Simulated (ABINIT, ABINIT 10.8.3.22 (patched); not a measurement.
**Completion of the band sum in GW: LiF (P6_3mc)**

Wanted: gap and time of LiF (P6_3mc) with truncated and completed band sums.

Calculated with ABINIT 10.8.3.22 (patched build); LDA and many-body steps on it, plane waves.

### Step 1. The structure

It takes space group P6_3mc (No. 186, hexagonal). The conventional cell has a = 3.061 Å, b = 3.061 Å, c = 4.807 Å, α = 90.00°, β = 90.00°, γ = 120.00°. Nearest to Li lie 4 F at 1.85 to 1.86 Å. F has 4 Li at 1.85 to 1.86 Å nearest. Farther neighbours and most contacts between anions are not listed.

The cell and positions are those that the Materials Project relaxed with its own functionals (PBE, PBE+U or r2SCAN), kept fixed. This is not the form that LiF usually takes at ambient conditions.

### Step 2. Empty states on the mesh, 3×3×2 mesh, 43 bands

This step: ABINIT 10.8.3.22 (patched build); DFT, LDA, plane waves, norm-conserving pseudopotentials.

The sums over transitions need many empty states on a uniform mesh; this step solves for them.

The input, run.abi:

```
acell 3*1.0 Angstrom
rprim 
  3.060939817494 -0.000000000024 0.000000000000
  -1.530469908727 2.650851641417 0.000000000000
  0.000000000000 0.000000000000 4.807324570000
ntypat 2
znucl 3 9
natom 4
typat 1 1 2 2
xred 
  0.333333333333 0.666666666667 0.381154260000
  0.666666666667 0.333333333333 0.881154260000
  0.333333333333 0.666666666667 0.993843740000
  0.666666666667 0.333333333333 0.493843740000
pp_dirpath "pseudos"
pseudos "Li.upf, F.upf"
ecut 36
ngkpt 3 3 2
nshiftk 1
shiftk 0 0 0
kptopt 1
chksymbreak 0
iscf -2
irdden 1
istwfk *1
nband 43
nbdbuf 4
tolwfr 1e-09
nstep 60
prtvol 0
indata_prefix "in"
outdata_prefix "out"
tmpdata_prefix "tmp"
```

Launch:

```
abinit run.abi > log
```

Numbers of over 12 decimals in the logs are rounded to 6 here.

Output:

```text
.Version 10.8.3.22 of ABINIT. v10.8.2 released Aug 2026.

 Symmetries : space group P6_3 m c (#186); Bravais hP (primitive hexag.)
[... echo of the input left out ...]
== DATASET  1 ==================================================================
-   mpi_nproc: 1, omp_nthreads: -1 (-1 if OMP is not activated)

--- !DatasetInfo
iteration_state: {dtset: 1, }
dimensions: {natom: 4, nkpt: 6, mband: 43, nsppol: 1, nspinor: 1, nspden: 1, mpw: 2730, }
cutoff_energies: {ecut:  36.0, pawecutdg:  -1.0, }
[...]
1.04621    1.04621    1.05123    1.13156    1.14260    1.14260    1.21148    1.27372
   1.37949    1.37949    1.52025    1.52025    1.56202    1.64008    1.64008    1.65473
   1.65473    1.73379    1.82676
 prteigrs : prtvol=0 or 1, do not print more k-points.

== END DATASET(S) ==============================================================
================================================================================

 -outvars: echo values of variables after computation  --------
            nband          43
             nkpt           6
          spgroup         186
 [... the other variables as echoed above ...]

 Calculation completed.
```

Run time: 9.8 s. Hardware: 1 MPI rank of Arm Neoverse V1, shared host; peak memory 0.07 GiB.

This step gave:

```yaml
gap: 7.629 eV
k_of_the_valence_top: 0, 0, 0
k_of_the_conduction_bottom: 0, 0, 0
least_direct_gap: 7.629 eV
k_points_computed: 6
lowest_point_of_the_top_converged_band_above_the_valence_top: 46.77 eV
```

On this mesh the gap is 7.629 eV.

The density comes from a self-consistent run that is not shown.

### Step 3. Screening, 3×3×2 mesh, 39 bands, screening to 122.5 eV

The RPA dielectric matrix is built and inverted for each q.

This step: RPA screening on LDA, plane waves, norm-conserving pseudopotentials.

Changes to run.abi since step 2:

```diff
@@ -22,10 +22,11 @@
 chksymbreak 0
-iscf -2
-irdden 1
 istwfk *1
-nband 43
-nbdbuf 4
-tolwfr 1e-09
-nstep 60
-prtvol 0
+occopt 1
+irdwfk 1
+optdriver 3
+nband 39
+ecuteps 4.5
+inclvkb 2
+awtr 1
+symchi 1
 indata_prefix "in"
```

Launch:

```
abinit run.abi > log
```

Output:

```text
.Version 10.8.3.22 of ABINIT. v10.8.2 released Aug 2026.

 Symmetries : space group P6_3 m c (#186); Bravais hP (primitive hexag.)
[... echo of the input left out ...]
== DATASET  1 ==================================================================
-   mpi_nproc: 1, omp_nthreads: -1 (-1 if OMP is not activated)

--- !DatasetInfo
iteration_state: {dtset: 1, }
dimensions: {natom: 4, nkpt: 6, mband: 39, nsppol: 1, nspinor: 1, nspden: 1, mpw: 2730, }
cutoff_energies: {ecut:  36.0, pawecutdg:  -1.0, }
electrons: {nelect:   2.00000000E+01, charge:   0.00000000E+00, occopt:   1.00000000E+00, tsmear:   1.00000000E-02, }

 SCREENING: Calculation of the susceptibility and dielectric matrices

 Based on a program developped by R.W. Godby, V. Olevano, G. Onida, and L. Reining.
 Incorporated in ABINIT by V. Olevano, G.-M. Rignanese, and M. Torrent.
.Using double precision arithmetic ; gwpc =  8

[... cell and pseudopotentials left out ...]
--------------------------------------------------------------------------------

 ==== K-mesh for the wavefunctions ====
 Number of points in the irreducible wedge :     6
[... list of points left out ...]
 Together with 12 symmetry operations and time-reversal symmetry
 yields    18 points in the full Brillouin Zone.

 ==== Q-mesh for the screening function ====
 Number of points in the irreducible wedge :     6
[... list of points left out ...]
 Together with 12 symmetry operations and time-reversal symmetry
 yields    18 points in the full Brillouin Zone.

 setmesh: FFT mesh size selected  =    20x   20x   36
          total number of points  =        14400

 vcoul_init : cutoff-mode = AUXILIARY_FUNCTION
 q-points for optical limit:   1
     1)      0.000010    0.000020    0.000030

- screening: taking advantage of time-reversal symmetry
- Maximum band index for partially occupied states nbvw = 10
- Remaining bands to be divided among processors   nbcw = 29
- Number of bands treated by each node ~29

 Number of electrons calculated from density =   20.0000; Expected =   20.0000
 average of density, n =  0.075978
 r_s =    1.4647
 omega_plasma =   26.5889 [eV]

 calculating chi0 at frequencies [eV] :
  1    0.000000E+00    0.000000E+00
  2    0.000000E+00    2.658891E+01

--------------------------------------------------------------------------------
  q-point number  1        q = ( 0.000000, 0.000000, 0.000000) [r.l.u.]
--------------------------------------------------------------------------------
[... chi0 elements left out ...]
 For q-point:  0.000010 0.000020 0.000030
  dielectric constant =   1.8611
  dielectric constant without local fields =   1.9441

  Average fulfillment of the sum rule on Im[epsilon] for q-point    1 :     35.89  [%]
[... wings left out ...]
  q-point number  2        q = ( 0.333333, 0.000000, 0.000000) [r.l.u.]
--------------------------------------------------------------------------------
[... chi0 elements left out ...]
  Average fulfillment of the sum rule on Im[epsilon] for q-point    2 :     43.68  [%]

 [... 4 further q-points ...]
```

It took 6.5 s on 1 MPI rank; peak memory 0.12 GiB.

Numbers from this step:

```yaml
eps_infinity_with_local_fields_on_this_mesh_along_the_program_s_q_direction: 1.861
the_same_without_local_fields: 1.944
plasma_frequency: 26.59 eV
plane_waves_in_the_screening_matrix: 111
```

Local fields lower ε∞ by 4 %. On a Γ-centred mesh this coarse the value itself is usually too large, while a short band sum pulls it down.

### Step 4. 39 bands

The self-energy is evaluated for the states that the input lists, and the levels follow from it, in one-shot runs by the linearised quasiparticle equation.

This step: G0W0 on LDA, plane waves, norm-conserving pseudopotentials.

Changes to run.abi since step 3:

```diff
@@ -25,8 +25,15 @@
 irdwfk 1
-optdriver 3
+optdriver 4
 nband 39
+gwcalctyp 0
+ecutsigx 36
+symsigma 1
+nkptgw 1
+kptgw 
+  0.0000000000 0.0000000000 0.0000000000
+bdgw 
+  8 12
 ecuteps 4.5
-inclvkb 2
-awtr 1
-symchi 1
+irdscr 1
+ppmodel 1
 indata_prefix "in"
```

Launch:

```
abinit run.abi > log
```

Output:

```text
.Version 10.8.3.22 of ABINIT. v10.8.2 released Aug 2026.

 Symmetries : space group P6_3 m c (#186); Bravais hP (primitive hexag.)
[... echo of the input left out ...]
== DATASET  1 ==================================================================
-   mpi_nproc: 1, omp_nthreads: -1 (-1 if OMP is not activated)

--- !DatasetInfo
iteration_state: {dtset: 1, }
dimensions: {natom: 4, nkpt: 6, mband: 39, nsppol: 1, nspinor: 1, nspden: 1, mpw: 2730, }
cutoff_energies: {ecut:  36.0, pawecutdg:  -1.0, }
electrons: {nelect:   2.00000000E+01, charge:   0.00000000E+00, occopt:   1.00000000E+00, tsmear:   1.00000000E-02, }

 SIGMA: Calculation of the GW corrections

 Based on a program developped by R.W. Godby, V. Olevano, G. Onida, and L. Reining.
 Incorporated in ABINIT by V. Olevano, G.-M. Rignanese, and M. Torrent.
.Using double precision arithmetic ; gwpc =  8

[... cell and pseudopotentials left out ...]
--------------------------------------------------------------------------------

 ==== K-mesh for the wavefunctions ====
 Number of points in the irreducible wedge :     6
[... list of points left out ...]
 Together with 12 symmetry operations and time-reversal symmetry
 yields    18 points in the full Brillouin Zone.

 ==== Q-mesh for screening function ====
 Number of points in the irreducible wedge :     6
[... list of points left out ...]
 Together with 12 symmetry operations and time-reversal symmetry
 yields    18 points in the full Brillouin Zone.

 vcoul_init : cutoff-mode = AUXILIARY_FUNCTION
 q-points for optical limit:   1
     1)      0.000010    0.000020    0.000030
 setmesh: FFT mesh size selected  =    27x   27x   50
          total number of points  =        36450

 Number of electrons calculated from density =   20.0000; Expected =   20.0000
 average of density, n =  0.075978
 r_s =    1.4647
 omega_plasma =   26.5889 [eV]

 === KS Band Gaps ===
  >>>> For spin  1
   Minimum direct gap =   7.6288 [eV], located at k-point      :   0.0000  0.0000  0.0000
   Fundamental gap    =   7.6288 [eV], Top of valence bands at :   0.0000  0.0000  0.0000
                                       Bottom of conduction at :   0.0000  0.0000  0.0000
 SIGMA fundamental parameters:
 PLASMON POLE MODEL  1
 number of plane-waves for SigmaX                 2719
 number of plane-waves for SigmaC and W            111
 number of plane-waves for wavefunctions          2719
 number of bands                                    39
 number of independent spin polarizations            1
 number of spinorial components                      1
 number of k-points in IBZ                           6
 number of q-points in IBZ                           6
 number of symmetry operations                      12
 number of k-points in BZ                           18
 number of q-points in BZ                           18
 number of frequencies for dSigma/dE                 9
 frequency step for dSigma/dE [eV]                0.25
 number of omega for Sigma on real axis              0
 max omega for Sigma on real axis  [eV]           0.00
 zcut for avoiding poles [eV]                     0.10

 EPSILON^-1 parameters (SCR file):
 dimension of the eps^-1 matrix on file            111
 dimension of the eps^-1 matrix used               111
 number of plane-waves for wavefunctions          2719
 number of bands                                    39
 number of q-points in IBZ                           6
 number of frequencies                               2
 number of real frequencies                          1
 number of imag frequencies                          1

 matrix elements of self-energy operator (all in [eV])

 Perturbative Calculation

--- !SelfEnergy_ee
iteration_state: {dtset: 1, }
kpoint     : [   0.000,    0.000,    0.000, ]
spin       : 1
KS_gap     :    7.629
QP_gap     :   12.203
Delta_QP_KS:    4.574
data: !SigmaeeData |
     Band     E0 <VxcDFT>   SigX SigC(E0)      Z dSigC/dE  Sig(E)    E-E0       E
        8  -2.904 -22.386 -30.091   4.753   0.827  -0.209 -24.828  -2.442  -5.345
        9  -2.904 -22.386 -30.091   4.753   0.827  -0.209 -24.828  -2.442  -5.345
       10  -2.751 -22.530 -30.170   4.776   0.826  -0.210 -24.897  -2.367  -5.118
       11   4.878  -9.847  -4.920  -2.475   0.900  -0.111  -7.641   2.207   7.084
       12   9.090 -12.247  -6.707  -2.326   0.885  -0.130  -9.403   2.844  11.934

== END DATASET(S) ==============================================================
================================================================================

 -outvars: echo values of variables after computation  --------
           etotal      0.0000000000E+00
            nband          39
             nkpt           6
          spgroup         186
 [... the other variables as echoed above ...]

 Calculation completed.
```

Elapsed: 2.6 s, on 1 MPI rank; peak memory 0.12 GiB.

Numbers from this step:

| Quantity | Value |
| --- | --- |
| G0W0 gap on the points computed | 12.20 eV |
| starting gap on the mesh | 7.629 eV |
| k of the valence top | 0, 0, 0 |
| k of the conduction bottom | 0, 0, 0 |
| Z at the valence top | 0.826 |
| Z at the conduction bottom | 0.9 |
| least direct G0W0 gap on the computed points | 12.20 eV |

The gap on the mesh goes from 7.63 eV to 12.20 eV, a correction of +4.57 eV.

### Step 5. Screening, 3×3×2 mesh, 18 bands, screening to 122.5 eV

This step: RPA screening on LDA, plane waves, norm-conserving pseudopotentials.

Changes to run.abi since step 4:

```diff
@@ -25,15 +25,8 @@
 irdwfk 1
-optdriver 4
-nband 39
-gwcalctyp 0
-ecutsigx 36
-symsigma 1
-nkptgw 1
-kptgw 
-  0.0000000000 0.0000000000 0.0000000000
-bdgw 
-  8 12
+optdriver 3
+nband 18
 ecuteps 4.5
-irdscr 1
-ppmodel 1
+inclvkb 2
+awtr 1
+symchi 1
 indata_prefix "in"
```

Launch:

```
abinit run.abi > log
```

Output:

```text
.Version 10.8.3.22 of ABINIT. v10.8.2 released Aug 2026.

 Symmetries : space group P6_3 m c (#186); Bravais hP (primitive hexag.)
[... echo of the input left out ...]
== DATASET  1 ==================================================================
-   mpi_nproc: 1, omp_nthreads: -1 (-1 if OMP is not activated)

--- !DatasetInfo
iteration_state: {dtset: 1, }
dimensions: {natom: 4, nkpt: 6, mband: 18, nsppol: 1, nspinor: 1, nspden: 1, mpw: 2730, }
cutoff_energies: {ecut:  36.0, pawecutdg:  -1.0, }
electrons: {nelect:   2.00000000E+01, charge:   0.00000000E+00, occopt:   1.00000000E+00, tsmear:   1.00000000E-02, }

 SCREENING: Calculation of the susceptibility and dielectric matrices

 Based on a program developped by R.W. Godby, V. Olevano, G. Onida, and L. Reining.
 Incorporated in ABINIT by V. Olevano, G.-M. Rignanese, and M. Torrent.
.Using double precision arithmetic ; gwpc =  8

[... cell and pseudopotentials left out ...]
--------------------------------------------------------------------------------

 ==== K-mesh for the wavefunctions ====
 Number of points in the irreducible wedge :     6
[... list of points left out ...]
 Together with 12 symmetry operations and time-reversal symmetry
 yields    18 points in the full Brillouin Zone.

 ==== Q-mesh for the screening function ====
 Number of points in the irreducible wedge :     6
[... list of points left out ...]
 Together with 12 symmetry operations and time-reversal symmetry
 yields    18 points in the full Brillouin Zone.

 setmesh: FFT mesh size selected  =    20x   20x   36
          total number of points  =        14400

 vcoul_init : cutoff-mode = AUXILIARY_FUNCTION
 q-points for optical limit:   1
     1)      0.000010    0.000020    0.000030

- screening: taking advantage of time-reversal symmetry
- Maximum band index for partially occupied states nbvw = 10
- Remaining bands to be divided among processors   nbcw = 8
- Number of bands treated by each node ~8

 Number of electrons calculated from density =   20.0000; Expected =   20.0000
 average of density, n =  0.075978
 r_s =    1.4647
 omega_plasma =   26.5889 [eV]

 calculating chi0 at frequencies [eV] :
  1    0.000000E+00    0.000000E+00
  2    0.000000E+00    2.658891E+01

--------------------------------------------------------------------------------
  q-point number  1        q = ( 0.000000, 0.000000, 0.000000) [r.l.u.]
--------------------------------------------------------------------------------
[... chi0 elements left out ...]
 For q-point:  0.000010 0.000020 0.000030
  dielectric constant =   1.7349
  dielectric constant without local fields =   1.7687

  Average fulfillment of the sum rule on Im[epsilon] for q-point    1 :     12.03  [%]
[... wings left out ...]
  q-point number  2        q = ( 0.333333, 0.000000, 0.000000) [r.l.u.]
--------------------------------------------------------------------------------
[... chi0 elements left out ...]
  Average fulfillment of the sum rule on Im[epsilon] for q-point    2 :     17.55  [%]

 [... 4 further q-points ...]
```

Run time: 3 s. Hardware: 1 MPI rank; peak memory 0.11 GiB.

Numbers from this step:

- ε∞ with local fields, on this mesh, along the program's q direction: 1.735
- the same without local fields: 1.769
- plasma frequency: 26.59 eV
- plane waves in the screening matrix: 111

### Step 6. 18 bands

This step: G0W0 on LDA, plane waves, norm-conserving pseudopotentials.

Changes to run.abi since step 5:

```diff
@@ -25,8 +25,15 @@
 irdwfk 1
-optdriver 3
+optdriver 4
 nband 18
+gwcalctyp 0
+ecutsigx 36
+symsigma 1
+nkptgw 1
+kptgw 
+  0.0000000000 0.0000000000 0.0000000000
+bdgw 
+  8 12
 ecuteps 4.5
-inclvkb 2
-awtr 1
-symchi 1
+irdscr 1
+ppmodel 1
 indata_prefix "in"
```

Launch:

```
abinit run.abi > log
```

Output:

```text
.Version 10.8.3.22 of ABINIT. v10.8.2 released Aug 2026.

 Symmetries : space group P6_3 m c (#186); Bravais hP (primitive hexag.)
[... echo of the input left out ...]
== DATASET  1 ==================================================================
-   mpi_nproc: 1, omp_nthreads: -1 (-1 if OMP is not activated)

--- !DatasetInfo
iteration_state: {dtset: 1, }
dimensions: {natom: 4, nkpt: 6, mband: 18, nsppol: 1, nspinor: 1, nspden: 1, mpw: 2730, }
cutoff_energies: {ecut:  36.0, pawecutdg:  -1.0, }
electrons: {nelect:   2.00000000E+01, charge:   0.00000000E+00, occopt:   1.00000000E+00, tsmear:   1.00000000E-02, }

 SIGMA: Calculation of the GW corrections

 Based on a program developped by R.W. Godby, V. Olevano, G. Onida, and L. Reining.
 Incorporated in ABINIT by V. Olevano, G.-M. Rignanese, and M. Torrent.
.Using double precision arithmetic ; gwpc =  8

[... cell and pseudopotentials left out ...]
--------------------------------------------------------------------------------

 ==== K-mesh for the wavefunctions ====
 Number of points in the irreducible wedge :     6
[... list of points left out ...]
 Together with 12 symmetry operations and time-reversal symmetry
 yields    18 points in the full Brillouin Zone.

 ==== Q-mesh for screening function ====
 Number of points in the irreducible wedge :     6
[... list of points left out ...]
 Together with 12 symmetry operations and time-reversal symmetry
 yields    18 points in the full Brillouin Zone.

 vcoul_init : cutoff-mode = AUXILIARY_FUNCTION
 q-points for optical limit:   1
     1)      0.000010    0.000020    0.000030
 setmesh: FFT mesh size selected  =    27x   27x   50
          total number of points  =        36450

 Number of electrons calculated from density =   20.0000; Expected =   20.0000
[...]
number of q-points in IBZ                           6
 number of symmetry operations                      12
 number of k-points in BZ                           18
 number of q-points in BZ                           18
 number of frequencies for dSigma/dE                 9
 frequency step for dSigma/dE [eV]                0.25
 number of omega for Sigma on real axis              0
 max omega for Sigma on real axis  [eV]           0.00
 zcut for avoiding poles [eV]                     0.10

 EPSILON^-1 parameters (SCR file):
 dimension of the eps^-1 matrix on file            111
 dimension of the eps^-1 matrix used               111
 number of plane-waves for wavefunctions          2719
 number of bands                                    18
 number of q-points in IBZ                           6
 number of frequencies                               2
 number of real frequencies                          1
 number of imag frequencies                          1

 matrix elements of self-energy operator (all in [eV])

 Perturbative Calculation

--- !SelfEnergy_ee
iteration_state: {dtset: 1, }
kpoint     : [   0.000,    0.000,    0.000, ]
spin       : 1
KS_gap     :    7.629
QP_gap     :   12.910
Delta_QP_KS:    5.281
data: !SigmaeeData |
     Band     E0 <VxcDFT>   SigX SigC(E0)      Z dSigC/dE  Sig(E)    E-E0       E
        8  -2.904 -22.386 -30.091   4.635   0.817  -0.225 -24.893  -2.507  -5.411
        9  -2.904 -22.386 -30.091   4.635   0.817  -0.225 -24.893  -2.507  -5.411
       10  -2.751 -22.530 -30.170   4.650   0.816  -0.226 -24.969  -2.439  -5.190
       11   4.878  -9.847  -4.920  -1.779   0.903  -0.108  -7.005   2.842   7.720
       12   9.090 -12.247  -6.707  -1.601   0.887  -0.128  -8.753   3.493  12.583

== END DATASET(S) ==============================================================
================================================================================

 -outvars: echo values of variables after computation  --------
           etotal      0.0000000000E+00
            nband          18
             nkpt           6
          spgroup         186
 [... the other variables as echoed above ...]

 Calculation completed.
```

It took 2.2 s on 1 MPI rank; peak memory 0.11 GiB.

Numbers from this step:

```
G0W0 gap on the points computed              : 12.91 eV
starting gap on the mesh                     : 7.629 eV
k of the valence top                         : 0, 0, 0
k of the conduction bottom                   : 0, 0, 0
Z at the valence top                         : 0.816
Z at the conduction bottom                   : 0.903
least direct G0W0 gap on the computed points : 12.91 eV
```

Against G0W0 in ABINIT (3×3×2 mesh, 39 bands, screening to 122.5 eV, Godby-Needs plasmon pole), the gap moves by +0.708 eV.

(Continued in part 2 of 2.)

[Paths, hosts, dates, memory and timing lines, banners, echoed tables and standing remarks are left out of the program output.]

[Logs are printed without paths, hosts, clocks, repeated set-up lines and the standing remarks that a program may print on its own settings, such as how far it seeks lower states.]

[Runs of the session that timed out or met a known fault of the program may be left out.]

[Hosts, paths, dates, database ids (printed as entryN), source tags and the programs' standing remarks are cut or masked in the printed files.]

[G0W0 gaps are taken among the corrected bands and points alone; a level outside them can change the order at an edge.]

[Where the unnamed code stands beside ABINIT at settings called matched, ABINIT's density can come from a denser mesh and the files from another edition; pairs whose starting gaps differed by over 0.03 eV were left out, so agreement reads better than it is.]
